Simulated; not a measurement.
## V_Ga (0) in a 80-atom cell of Ga2O3 (R-3c)

Wanted: the geometry of V_Ga at charge 0 in Ga2O3 (R-3c), and the states that it brings. We take a cell of 80 host atoms with 1 Ga taken out.

Calculated with an electronic-structure code; plane-wave PAW DFT, PBEsol; relaxation and single points of a defect supercell.

## (1) Set-up

The cell holds 79 atoms: 31 Ga and 48 O. Its edges and angles: a = 10.665 Å, b = 10.665 Å, c = 10.665 Å, α = 55.9°, β = 55.9°, γ = 55.9°. It derives from Ga2O3 (space group R-3c). Nearest the centre at fractional (0.572, 0.572, 0.572): O57 at 1.93 Å, O35 at 1.93 Å, O66 at 1.93 Å, O68 at 2.08 Å, O39 at 2.08 Å, O60 at 2.08 Å, Ga73 at 2.84 Å, Ga11 at 2.95 Å.

Structure file:

```xyz
79
Lattice="5.0010 2.8873 8.9658 -5.0010 2.8873 8.9658 0.0000 -5.7747 8.9658" Properties=species:S:1:pos:R:3 pbc="T T T"
Ga    0.0000    0.0000   11.5084
Ga    0.0000    0.0000    8.6647
Ga    0.0000    0.0000    1.9403
Ga    0.0000    0.0000    4.7840
O     0.7571    1.5760    5.6036
O     0.9863   -1.4437    5.6036
O    -1.7434   -0.1323    5.6036
O    -0.7571   -1.5760    7.8451
O     1.7434    0.1323    7.8451
O    -0.9863    1.4437    7.8451
Ga    0.0000   -2.8873   15.9913
Ga    0.0000   -2.8873   13.1476
Ga    0.0000   -2.8873    6.4232
Ga    0.0000   -2.8873    9.2670
O     0.7571   -1.3114   10.0866
O     0.9863   -4.3310   10.0866
O    -1.7434   -3.0197   10.0866
O    -0.7571   -4.4633   12.3280
O     1.7434   -2.7550   12.3280
O    -0.9863   -1.4437   12.3280
Ga   -2.5005    1.4437   15.9913
Ga   -2.5005    1.4437   13.1476
Ga   -2.5005    1.4437    6.4232
Ga   -2.5005    1.4437    9.2670
O    -1.7434    3.0197   10.0866
O    -1.5142    0.0000   10.0866
O    -4.2439    1.3114   10.0866
O    -3.2576   -0.1323   12.3280
O    -0.7571    1.5760   12.3280
O    -3.4868    2.8873   12.3280
Ga   -2.5005   -1.4437   20.4742
Ga   -2.5005   -1.4437   17.6305
Ga   -2.5005   -1.4437   10.9061
Ga   -2.5005   -1.4437   13.7499
O    -1.7434    0.1323   14.5695
O    -1.5142   -2.8873   14.5695
O    -4.2439   -1.5760   14.5695
O    -3.2576   -3.0197   16.8109
O    -0.7571   -1.3114   16.8109
O    -3.4868    0.0000   16.8109
Ga    2.5005    1.4437   15.9913
Ga    2.5005    1.4437   13.1476
Ga    2.5005    1.4437    6.4232
Ga    2.5005    1.4437    9.2670
O     3.2576    3.0197   10.0866
O     3.4868    0.0000   10.0866
O     0.7571    1.3114   10.0866
O     1.7434   -0.1323   12.3280
O     4.2439    1.5760   12.3280
O     1.5142    2.8873   12.3280
Ga    2.5005   -1.4437   20.4742
Ga    2.5005   -1.4437   17.6305
Ga    2.5005   -1.4437   10.9061
Ga    2.5005   -1.4437   13.7499
O     3.2576    0.1323   14.5695
O     3.4868   -2.8873   14.5695
O     0.7571   -1.5760   14.5695
O     1.7434   -3.0197   16.8109
O     4.2439   -1.3114   16.8109
O     1.5142    0.0000   16.8109
Ga    0.0000    2.8873   20.4742
Ga    0.0000    2.8873   17.6305
Ga    0.0000    2.8873   10.9061
Ga    0.0000    2.8873   13.7499
O     0.7571    4.4633   14.5695
O     0.9863    1.4437   14.5695
O    -1.7434    2.7550   14.5695
O    -0.7571    1.3114   16.8109
O     1.7434    3.0197   16.8109
O    -0.9863    4.3310   16.8109
Ga    0.0000    0.0000   24.9572
Ga    0.0000    0.0000   22.1134
Ga    0.0000    0.0000   18.2328
O     0.7571    1.5760   19.0524
O     0.9863   -1.4437   19.0524
O    -1.7434   -0.1323   19.0524
O    -0.7571   -1.5760   21.2938
O     1.7434    0.1323   21.2938
O    -0.9863    1.4437   21.2938
```

Screening for the image-charge correction: ε∞ = (4.48, 4.48, 4.34), ε0 = (13.08, 13.08, 18.82), from a response run on this crystal (DFPT, PBEsol) at that run's own cell.

The cell's shortest repeat is 10.0 Å.

Spin is on, and the cell's moment is fixed at 3 μB.

## (2) Geometry, PBEsol

Random displacements of about 0.05 Å break the site symmetry at the start, so that the relaxation can reach a distorted minimum if there is one. Forces are taken at one point at (¼, ¼, ¼). The moment is locked at 3 μB to get this spin state; other moments, where tried, are runs of their own.

File q0_M3.relax/input.yaml:

```yaml
crystal:
  lattice:
    - [2.50051634, 1.4436738, 4.48291352]
    - [-2.50051634, 1.4436738, 4.48291352]
    - [0.0, -2.88734754, 4.48291354]
  atoms:
    - { symbol: Ga, position: [0.85572467, 0.85572467, 0.85572467] }
    - { symbol: Ga, position: [0.64427533, 0.64427533, 0.64427533] }
    - { symbol: Ga, position: [0.14427533, 0.14427533, 0.14427533] }
    - { symbol: Ga, position: [0.35572467, 0.35572467, 0.35572467] }
    - { symbol: O, position: [0.75, 0.4472156, 0.0527844] }
    - { symbol: O, position: [0.4472156, 0.0527844, 0.75] }
    - { symbol: O, position: [0.0527844, 0.75, 0.4472156] }
    - { symbol: O, position: [0.25, 0.5527844, 0.9472156] }
    - { symbol: O, position: [0.9472156, 0.25, 0.5527844] }
    - { symbol: O, position: [0.5527844, 0.9472156, 0.25] }
  supercell: [2, 2, 2]
  defects: [{ vacancy: 72 }]
basis:
  ecutwfc: 420
  xc_grid: 2
hamiltonian:
  xc: pbesol
  pseudopotentials: { kind: paw, paw: { folder: soft_1 }, xc_functional: pbe }
kpoints:
  mp_grid: { grid: [1, 1, 1], shift: [0.25, 0.25, 0.25] }
magnetization:
  spin_polarized: true
  initial_magnetization: 3
  spin_locking: { lock_magnetization: hard }
scf:
  occupations: { method: fixed }
  max_iter: 60
output:
  forces: true
  charged_corrections:
    epsilon: [4.48, 4.48, 4.34]
    static_epsilon: [13.08, 13.08, 18.82]
relax:
  f_tol: 0.02
  max_steps: 80
  random_displacement: { amplitude: 0.05, seed: 4988 }
checkpoint:
  write: "../q0_M3.relax.run"
  compress: false
  write_wavefunctions: true
  write_every: 100000
```

Run with:

```
$ dft run input.yaml --threads 8 --pin off --max-ram 15073MiB --backend cpu --events-out ev --progress --plain --runs-dir out
```

Numbers of over 12 decimals in the logs are rounded to 6 here.

The log of the run:

```text
[... repeated set-up lines and file paths are left out, and long positions are rounded to six places ...]
Engine: dft, aarch64-unknown-linux-gnu
Pseudopotentials: kind: paw
Pseudopotential: Ga, paw, valence charge 13, recommended cutoff 420 eV (normal), soft_1/Ga.paw
Pseudopotential: O, paw, valence charge 6, recommended cutoff 420 eV (normal), soft_1/O.paw
Functional definition: PBEsol
  exchange = pbesol_x
  correlation = pbesol_c
Crystal: 79 atoms, lattice volume = 776.784 Å³
Basis set: ecut = 420 eV, 15215 PW (Γ), exchange–correlation on 144×144×144 points (8 copies of the dense FFT grid, shifted against one another)
Bands: 426, of which v1, the nominal top of the filled ones, is band 346 counted from 1 (345 counted from 0)
Symmetry: 1 space group operations
k-points: 1
Non-local potential: Ga, projectors of the file, l = 0: 2, l = 1: 2, l = 2: 3, l = 3: 1
Non-local potential: O, projectors of the file, l = 0: 2, l = 1: 2, l = 2: 1
PAW form: soft (Blöchl's): semilocal exchange-correlation on the pseudo side does not see the compensation charge
PAW frozen core: Ga, regenerated for the run's functional, and the local potential with it (the file was generated under x = pbe(κ = 0.804, μ = 0.219515), c = pbe(β = 0.066725))
PAW frozen core: O, regenerated for the run's functional, and the local potential with it (the file was generated under x = pbe(κ = 0.804, μ = 0.219515), c = pbe(β = 0.066725))
PAW one-centre angular grid: Ga, 590 points (default); XC on 64 Gauss nodes
PAW one-centre angular grid: O, 110 points (default); XC on 64 Gauss nodes
Initial density: superposition of atomic densities (chi_scale 0.1, normalization cell, long waves kept (reshape's long-wave potential 0.42 eV rms))
Starting moments: Σ|m| = 3 μB on 79 of 79 sites
Initial wavefunctions: pseudopotential atomic-orbital guess
Functional: x = pbesol(κ = 0.804, μ = 0.123457), c = pbesol(β = 0.046)
SCF iter   1: F=—  HF=-142996.584795 eV  |F-HF|=—  |Δ(HF+E_count)|=         —  Δρ=6.92e-2 (↑5.67e-2 ↓6.92e-2)  dr2=5.74e1  dr2_m=1.86e0  M=3.000 μB ∫|m|=3.150 μB  β_m=0.30  ethr=3.10e-3  ⟨swp⟩=4.0  Hψ=2346  notcnv=0  defer=146
preconditioner: auto → Resta (q_TF=auto, 2.676 Å⁻¹)  ε∞=4.5  [insulator: Δε(μ)=0.070 eV  Ē_g=18.769 eV  n_scr=264 (ndim 8)  ℏωp=35.0 eV  f_vac=0.003  ε∞_Penn≈4.5]
spin=Collinear: Resta preconditioning applied to the charge; magnetization (m = ρ↑ − ρ↓) channel mixes plain (no charge-response kernel on spin).
SCF iter   2: F=—  HF=-142987.446098 eV  |F-HF|=—  |Δ(HF+E_count)|=    9.14e0  Δρ=5.08e-2 (↑3.89e-2 ↓5.08e-2)  dr2=3.17e1  dr2_m=1.60e0  M=3.000 μB ∫|m|=3.163 μB  β_m=0.48  ethr=3.10e-3  ⟨swp⟩=3.0  Hψ=1537  notcnv=0  defer=156
SCF iter   3: F=—  HF=-142984.036272 eV  |F-HF|=—  |Δ(HF+E_count)|=    3.41e0  Δρ=4.31e-2 (↑2.23e-2 ↓4.31e-2)  dr2=2.66e1  dr2_m=1.81e0  M=3.000 μB ∫|m|=3.258 μB  β_m=0.52  ethr=3.10e-3  ⟨swp⟩=2.5  Hψ=1532  notcnv=0  defer=154
SCF iter   4: F=—  HF=-142979.584643 eV  |F-HF|=—  |Δ(HF+E_count)|=    4.45e0  Δρ=2.56e-2 (↑6.37e-3 ↓2.56e-2)  dr2=7.74e0  dr2_m=9.82e-1  M=3.000 μB ∫|m|=3.289 μB  β_m=0.49  ethr=3.10e-3  ⟨swp⟩=2.5  Hψ=1311  notcnv=0  defer=156
SCF iter   5: F=—  HF=-142979.163171 eV  |F-HF|=—  |Δ(HF+E_count)|=   4.21e-1  Δρ=2.38e-2 (↑4.55e-3 ↓2.38e-2)  dr2=7.71e0  dr2_m=8.36e-1  M=3.000 μB ∫|m|=3.272 μB  β_m=0.40  ethr=1.12e-3  ⟨swp⟩=2.0  Hψ=1529  notcnv=0  defer=157
SCF iter   6: F=—  HF=-142978.814892 eV  |F-HF|=—  |Δ(HF+E_count)|=   3.48e-1  Δρ=1.29e-2 (↑2.60e-3 ↓1.29e-2)  dr2=1.61e0  dr2_m=3.12e-1  M=3.000 μB ∫|m|=3.260 μB  β_m=0.54  ethr=1.12e-3  ⟨swp⟩=2.0  Hψ=1305  notcnv=0  defer=156
SCF iter   7: F=—  HF=-142978.948552 eV  |F-HF|=—  |Δ(HF+E_count)|=   1.34e-1  Δρ=1.33e-2 (↑1.45e-3 ↓1.33e-2)  dr2=1.73e0  dr2_m=2.94e-1  M=3.000 μB ∫|m|=3.288 μB  β_m=0.52  ethr=2.33e-4  ⟨swp⟩=2.0  Hψ=1127  notcnv=0  defer=156
SCF iter   8: F=—  HF=-142978.987200 eV  |F-HF|=—  |Δ(HF+E_count)|=   3.86e-2  Δρ=1.41e-2 (↑1.80e-3 ↓1.41e-2)  dr2=2.40e0  dr2_m=3.10e-1  M=3.000 μB ∫|m|=3.299 μB  β_m=0.39  ethr=2.33e-4  ⟨swp⟩=2.0  Hψ=1307  notcnv=0  defer=156
SCF iter   9: F=—  HF=-142978.905176 eV  |F-HF|=—  |Δ(HF+E_count)|=   8.20e-2  Δρ=6.86e-3 (↑8.26e-4 ↓6.86e-3)  dr2=4.43e-1  dr2_m=8.53e-2  M=3.000 μB ∫|m|=3.287 μB  β_m=0.61  ethr=2.33e-4  ⟨swp⟩=1.5  Hψ=928  notcnv=0  defer=155
SCF iter  10: F=—  HF=-142978.911200 eV  |F-HF|=—  |Δ(HF+E_count)|=   6.02e-3  Δρ=6.34e-3 (↑8.90e-4 ↓6.34e-3)  dr2=3.96e-1  dr2_m=6.32e-2  M=3.000 μB ∫|m|=3.287 μB  β_m=0.45  ethr=6.42e-5  ⟨swp⟩=2.0  Hψ=1019  notcnv=0  defer=157
SCF iter  11: F=—  HF=-142978.893822 eV  |F-HF|=—  |Δ(HF+E_count)|=   1.74e-2  Δρ=1.92e-3 (↑3.47e-4 ↓1.92e-3)  dr2=3.28e-2  dr2_m=5.93e-3  M=3.000 μB ∫|m|=3.287 μB  β_m=0.57  ethr=5.73e-5  ⟨swp⟩=2.0  Hψ=710  notcnv=0  defer=157
SCF iter  12: F=—  HF=-142978.895218 eV  |F-HF|=—  |Δ(HF+E_count)|=   1.40e-3  Δρ=4.18e-3 (↑2.48e-4 ↓4.18e-3)  dr2=1.66e-1  dr2_m=3.00e-2  M=3.000 μB ∫|m|=3.288 μB  β_m=0.57  ethr=4.75e-6  ⟨swp⟩=2.0  Hψ=1031  notcnv=0  defer=157
SCF iter  13: F=—  HF=-142978.895416 eV  |F-HF|=—  |Δ(HF+E_count)|=   1.98e-4  Δρ=2.24e-3 (↑2.74e-4 ↓2.24e-3)  dr2=5.66e-2  dr2_m=7.94e-3  M=3.000 μB ∫|m|=3.289 μB  β_m=0.41  ethr=4.75e-6  ⟨swp⟩=2.0  Hψ=1308  notcnv=0  defer=157
SCF iter  14: F=—  HF=-142978.894198 eV  |F-HF|=—  |Δ(HF+E_count)|=   1.22e-3  Δρ=1.81e-3 (↑1.25e-4 ↓1.81e-3)  dr2=3.06e-2  dr2_m=5.71e-3  M=3.000 μB ∫|m|=3.289 μB  β_m=0.45  ethr=4.75e-6  ⟨swp⟩=1.5  Hψ=703  notcnv=0  defer=151
SCF iter  15: F=—  HF=-142978.893891 eV  |F-HF|=—  |Δ(HF+E_count)|=   3.07e-4  Δρ=1.58e-3 (↑6.65e-5 ↓1.58e-3)  dr2=2.39e-2  dr2_m=4.35e-3  M=3.000 μB ∫|m|=3.289 μB  β_m=0.33  ethr=4.43e-6  ⟨swp⟩=1.5  Hψ=812  notcnv=0  defer=151
SCF iter  16: F=—  HF=-142978.893592 eV  |F-HF|=—  |Δ(HF+E_count)|=   2.99e-4  Δρ=1.87e-4 (↑4.29e-5 ↓1.87e-4)  dr2=3.09e-4  dr2_m=6.45e-5  M=3.000 μB ∫|m|=3.289 μB  β_m=0.34  ethr=3.46e-6  ⟨swp⟩=1.0  Hψ=701  notcnv=0  defer=151
SCF iter  17: F=—  HF=-142978.892776 eV  |F-HF|=—  |Δ(HF+E_count)|=   8.16e-4  Δρ=7.81e-5 (↑3.12e-5 ↓7.81e-5)  dr2=4.28e-5  dr2_m=1.15e-5  M=3.000 μB ∫|m|=3.289 μB  β_m=0.49  ethr=4.47e-8  ⟨swp⟩=2.0  Hψ=1005  notcnv=0  defer=151
SCF iter  18: F=—  HF=-142978.892790 eV  |F-HF|=—  |Δ(HF+E_count)|=   1.39e-5  Δρ=2.13e-4 (↑2.03e-5 ↓2.13e-4)  dr2=4.86e-4  dr2_m=7.76e-5  M=3.000 μB ∫|m|=3.289 μB  β_m=0.37  ethr=6.20e-9  ⟨swp⟩=2.0  Hψ=1310  notcnv=0  defer=151  recentre
SCF iter  19: F=—  HF=-142978.892781 eV  |F-HF|=—  |Δ(HF+E_count)|=   9.29e-6  Δρ=3.57e-5 (↑8.21e-6 ↓3.57e-5)  dr2=1.49e-5  dr2_m=2.30e-6  M=3.000 μB ∫|m|=3.289 μB  β_m=0.34  ethr=6.20e-9  ⟨swp⟩=2.0  Hψ=1305  notcnv=0  defer=151
[...]
SCF iter  12: F=—  HF=-142981.084131 eV  |F-HF|=—  |Δ(HF+E_count)|=   2.34e-5  Δρ=8.52e-4 (↑1.70e-5 ↓8.52e-4)  dr2=7.27e-3  dr2_m=1.27e-3  M=3.000 μB ∫|m|=3.303 μB  β_m=0.20  ethr=6.02e-8  ⟨swp⟩=1.0  Hψ=700  notcnv=0  defer=152  recentre
SCF iter  13: F=—  HF=-142981.084074 eV  |F-HF|=—  |Δ(HF+E_count)|=   5.72e-5  Δρ=1.03e-4 (↑1.22e-5 ↓1.03e-4)  dr2=1.04e-4  dr2_m=1.93e-5  M=3.000 μB ∫|m|=3.302 μB  β_m=0.19  ethr=6.02e-8  ⟨swp⟩=1.0  Hψ=700  notcnv=0  defer=152
SCF iter  14: F=—  HF=-142981.084084 eV  |F-HF|=—  |Δ(HF+E_count)|=   9.77e-6  Δρ=1.19e-4 (↑1.15e-5 ↓1.19e-4)  dr2=1.46e-4  dr2_m=2.49e-5  M=3.000 μB ∫|m|=3.302 μB  β_m=0.21  ethr=1.51e-8  ⟨swp⟩=1.5  Hψ=701  notcnv=0  defer=152
SCF iter  15: F=—  HF=-142981.084082 eV  |F-HF|=—  |Δ(HF+E_count)|=   1.11e-6  Δρ=5.12e-5 (↑7.28e-6 ↓5.12e-5)  dr2=2.67e-5  dr2_m=4.43e-6  M=3.000 μB ∫|m|=3.302 μB  β_m=0.22  ethr=1.51e-8  ⟨swp⟩=1.0  Hψ=700  notcnv=0  defer=152
SCF iter  16: F=—  HF=-142981.083250 eV  |F-HF|=—  |Δ(HF+E_count)|=   8.33e-4  Δρ=3.15e-5 (↑3.84e-6 ↓3.15e-5)  dr2=9.82e-6  dr2_m=1.70e-6  M=3.000 μB ∫|m|=3.302 μB  β_m=0.19  ethr=3.86e-9  ⟨swp⟩=1.0  Hψ=774  notcnv=0  defer=152
SCF iter  17: F=—  HF=-142981.083250 eV  |F-HF|=—  |Δ(HF+E_count)|=   1.26e-7  Δρ=1.27e-5 (↑1.41e-6 ↓1.27e-5)  dr2=1.60e-6  dr2_m=2.93e-7  M=3.000 μB ∫|m|=3.302 μB  β_m=0.17  ethr=1.42e-9  ⟨swp⟩=1.0  Hψ=700  notcnv=0  defer=152
SCF iter  18: F=—  HF=-142981.083250 eV  |F-HF|=—  |Δ(HF+E_count)|=   6.90e-9  Δρ=6.41e-6 (↑9.39e-7 ↓6.41e-6)  dr2=3.95e-7  dr2_m=7.81e-8  M=3.000 μB ∫|m|=3.302 μB  β_m=0.21  ethr=2.32e-10  ⟨swp⟩=1.0  Hψ=700  notcnv=0  defer=152
SCF iter  19: F=—  HF=-142981.083250 eV  |F-HF|=—  |Δ(HF+E_count)|=   6.32e-9  Δρ=3.19e-6 (↑6.70e-7 ↓3.19e-6)  dr2=1.12e-7  dr2_m=1.87e-8  M=3.000 μB ∫|m|=3.302 μB  β_m=0.27  ethr=5.71e-11  ⟨swp⟩=1.5  Hψ=705  notcnv=0  defer=152
SCF iter  20: F=—  HF=-142981.083250 eV  |F-HF|=—  |Δ(HF+E_count)|=   8.67e-9  Δρ=7.77e-6 (↑4.07e-7 ↓7.77e-6)  dr2=5.90e-7  dr2_m=1.05e-7  M=3.000 μB ∫|m|=3.302 μB  β_m=0.18  ethr=1.45e-11  ⟨swp⟩=3.0  Hψ=1692  notcnv=0  recentre
iter 21 did not close the SCF: its close was put off for a magnetic moment that had not settled (scf_convergence_deferred on its scf_iter line)
SCF iter  21: F=-142981.083250 eV  HF=-142981.083250 eV  |F-HF|=2.11e-8  |Δ(HF+E_count)|=   4.54e-9  Δρ=1.60e-6 (↑2.88e-7 ↓1.60e-6)  dr2=2.88e-8  dr2_m=4.51e-9  M=3.000 μB ∫|m|=3.302 μB  β_m=0.19  ethr=1.45e-11  ⟨swp⟩=1.0  Hψ=1560  notcnv=0
iter 22 did not close the SCF: its close was put off for a magnetic moment that had not settled (scf_convergence_deferred on its scf_iter line)
SCF iter  22: F=-142981.083250 eV  HF=-142981.083250 eV  |F-HF|=2.21e-8  |Δ(HF+E_count)|=   1.02e-9  Δρ=1.72e-6 (↑1.68e-7 ↓1.72e-6)  dr2=2.81e-8  dr2_m=5.19e-9  M=3.000 μB ∫|m|=3.302 μB  β_m=0.16  ethr=4.17e-12  ⟨swp⟩=1.0  Hψ=1560  notcnv=0
SCF iter  23: F=-142981.083250 eV  HF=-142981.083250 eV  |F-HF|=4.45e-9  |Δ(HF+E_count)|=  1.16e-10  Δρ=8.49e-7 (↑1.22e-7 ↓8.49e-7)  dr2=6.24e-9  dr2_m=1.37e-9  M=3.000 μB ∫|m|=3.302 μB  ethr=4.07e-12  ⟨swp⟩=1.0  Hψ=1560  notcnv=0
SCF 7 converged in 23 iterations: F = -142981.083250 eV  dr2 = 6.24e-9
relax step   7: F+E_penalty+E_count = -142981.08324976 eV  Δ(F+E_penalty+E_count) = -9.175e-4 eV  max|allowed force component| = 1.295e-2 eV/Å  Δτ_max = 0.0080 Å  (23 SCF iters, accepted)
NSCF: frozen V_eff on 1 k-points
the band table was solved once a step of the walk had ended and its energy, with any forces and stress, was formed, with the checks that follow a solve (3259 applications of the Hamiltonian). They found nothing against the state; [...]
SCF converged after 23 iterations
Stability checked in part: among states of this total moment the steps that led to this state did not find it unstable. No probe was made; neither looks for a lower state of another moment (fixed_total_moment; see scf.lower_state_search)
Magnetization: 3.0000 μB (347.0000 up, 344.0000 down)
Absolute magnetization: 3.2988 μB (∫|ρ↑−ρ↓|, with the PAW one-centre terms)
Spin contamination: 0.0084 ħ² per cell (⟨S²⟩ above its minimum at these occupations)
Per-site moments (μB) at R_I (Å): [(-4.833950588458235e-5, 0.795785), (0.000274304, 0.796408), (8.673073089128108e-5, 0.792254), [... 76 left out ...]
Free energy (F): -142981.083250 eV
Harris-Foulkes:  -142981.083250 eV  (|F-HF|=4.45e-9)
Internal energy: -142981.083250 eV  (E = F + TS)
E sigma→0 (E₀):  -142981.083250 eV
Fermi energy:    8.683122 (↑ 8.412284, ↓ 8.683122) eV
--- Per-component energies (eV) ---
  E_band       = -293.883913
  E_kinetic    = 11580.510322
  E_local      = -52178.680734  (includes V_loc(G=0)·N_el)
  E_nonlocal   = -121.383434
  E_hartree    = 30864.322061
  E_xc         = -5300.341653
  E_vxc        = -6052.117206  (∫ρ·V_xc dr)
  E_paw        = -68368.623266  (= ΣΔE_a)
  E_vpaw       = -15250.889140  (= ΣTr[D̂ρ^β])
  E_aug_tail   = 0.031613  (compensation charges beyond the density's cutoff)
  E_ewald      = -59485.364331
  E_core_change = 28.446172  (= ΣΔE_core)
  E_smearing   = -0.000000  (= −TS)
  E_closure    = -0.000000  (closes the sum)
  Σ components = -142981.083250   (vs F -142981.083250, Δ=0.00e0)
--- Forces (eV/Å), atoms counted from 1 ---
  atom   1  Ga     0.00319321    -0.01189764     0.00048738
  atom   2  Ga     0.00090286    -0.00550849    -0.00207235
  [... 8 atoms left out ...]
  atom  11  Ga     0.00438868    -0.00713674    -0.00028015
  [... 9 atoms left out ...]
  atom  21  Ga    -0.00343076     0.00093033     0.00116484
  [... 13 atoms left out ...]
  atom  35  O      0.00141218    -0.00115268     0.00370579
  [... 3 atoms left out ...]
  atom  39  O     -0.00687842    -0.00087266     0.00069402
  [... 1 atom left out ...]
  atom  41  Ga    -0.00198695    -0.00569667    -0.00565349
  [... 15 atoms left out ...]
  atom  57  O      0.00039178    -0.00658979    -0.00284202
  [... 2 atoms left out ...]
  atom  60  O      0.00314777    -0.00317332     0.00243125
  [... 5 atoms left out ...]
  atom  66  O     -0.00884893     0.00333247     0.00464253
  [... 1 atom left out ...]
  atom  68  O      0.00410608    -0.00147458    -0.00385661
  [... 4 atoms left out ...]
  atom  73  Ga     0.00202413    -0.00377362    -0.00292571
  [... 6 atoms left out ...]
  max |Σ_I F_I| component: 9.13e-6 eV/Å
--- Band table (eV) ---
  k-point 0 ↑: bands = ["-10.2983", "-9.8346", "-9.5253", "-9.5084", [... 418 left out ...] "20.3402", "20.4242", "20.4636", "20.5471"]
  k-point 0 ↓: bands = ["-10.2396", "-9.7676", "-9.4705", "-9.4324", [... 418 left out ...] "20.3734", "20.4479", "20.4815", "20.5729"]
--- Relaxed structure (7 steps of the walk, 6 accepted, 0 SCFs on fresh bases) ---
  F+E_penalty+E_count = -142981.08324976 eV   max|allowed force component| = 1.295e-2 eV/Å
  atoms:
    - { symbol: Ga, position: [0.428095, 0.427506, 0.427425] }
    - { symbol: Ga, position: [0.321557, 0.320915, 0.320559] }
    [... 8 atoms left out ...]
    - { symbol: Ga, position: [0.431412, 0.436509, 0.915392] }
    [... 9 atoms left out ...]
    - { symbol: Ga, position: [0.436514, 0.915965, 0.430766] }
    [... 13 atoms left out ...]
    - { symbol: O, position: [0.360179, 0.740003, 0.520406] }
    [... 3 atoms left out ...]
    - { symbol: O, position: [0.470778, 0.631600, 0.787291] }
    [... 1 atom left out ...]
    - { symbol: Ga, position: [0.916974, 0.430592, 0.435643] }
    [... 15 atoms left out ...]
    - { symbol: O, position: [0.520986, 0.359649, 0.739790] }
    [... 2 atoms left out ...]
    - { symbol: O, position: [0.789341, 0.470436, 0.630662] }
    [... 5 atoms left out ...]
    - { symbol: O, position: [0.740745, 0.520067, 0.359581] }
    [... 1 atom left out ...]
    - { symbol: O, position: [0.631977, 0.788724, 0.469863] }
    [... 4 atoms left out ...]
    - { symbol: Ga, position: [0.674247, 0.673949, 0.673570] }
    [... 6 atoms left out ...]
```

Wall time 5.1 min (8 threads of Arm Neoverse V1, shared host); peak memory 4 GiB.

Relaxation path:

```tsv
step	energy less that of the first step (eV)	largest force component (eV/Å)
1	0.0000	1.7868
2	-1.4307	1.1991
3	-2.1326	0.3048
4	-2.1182	0.3455
5	-2.1865	0.0780
6	-2.1896	0.0330
7	-2.1905	0.0129
```

Relaxation step 4 was tried and not accepted.

The atoms that moved most (Å, from the sites as typed, ahead of the random displacement, the mean shift of all atoms taken out):

```tsv
atom	dx	dy	dz	length
O66	0.115	0.118	-0.042	0.170
O35	-0.159	0.037	-0.041	0.168
O57	0.047	-0.156	-0.042	0.168
O68	-0.030	0.075	0.138	0.160
O60	0.078	-0.007	0.137	0.158
O39	-0.050	-0.054	0.130	0.150
Ga11	-0.028	0.105	-0.004	0.109
Ga73	-0.001	0.001	-0.107	0.107
```

The largest force component ends at 0.0129 eV/Å, within the tolerance of 0.02 eV/Å. The energy fell by 2.19 eV, counted from the randomly displaced start.

The atoms nearest to the centre after the run:

```tsv
atom	distance (Å)
O35	2.092
O57	2.093
O66	2.099
O39	2.218
O60	2.231
O68	2.232
Ga73	2.738
Ga11	2.844
Ga21	2.849
Ga41	2.858
```

(Part 1 of 2 ends here.)

[Logs are printed without paths, hosts, clocks, repeated set-up lines and the standing remarks that a program may print on its own settings, such as how far it seeks lower states.]

[Hosts, paths, dates, database ids (printed as entryN), source tags and the programs' standing remarks are cut or masked in the printed files.]

[A defect's name tells the site on which it was built; relaxed atoms can leave that site.]

[For some hosts the program warned that the k-mesh of the response run may be too coarse for force constants and the static dielectric constant; such warnings are not shown here.]
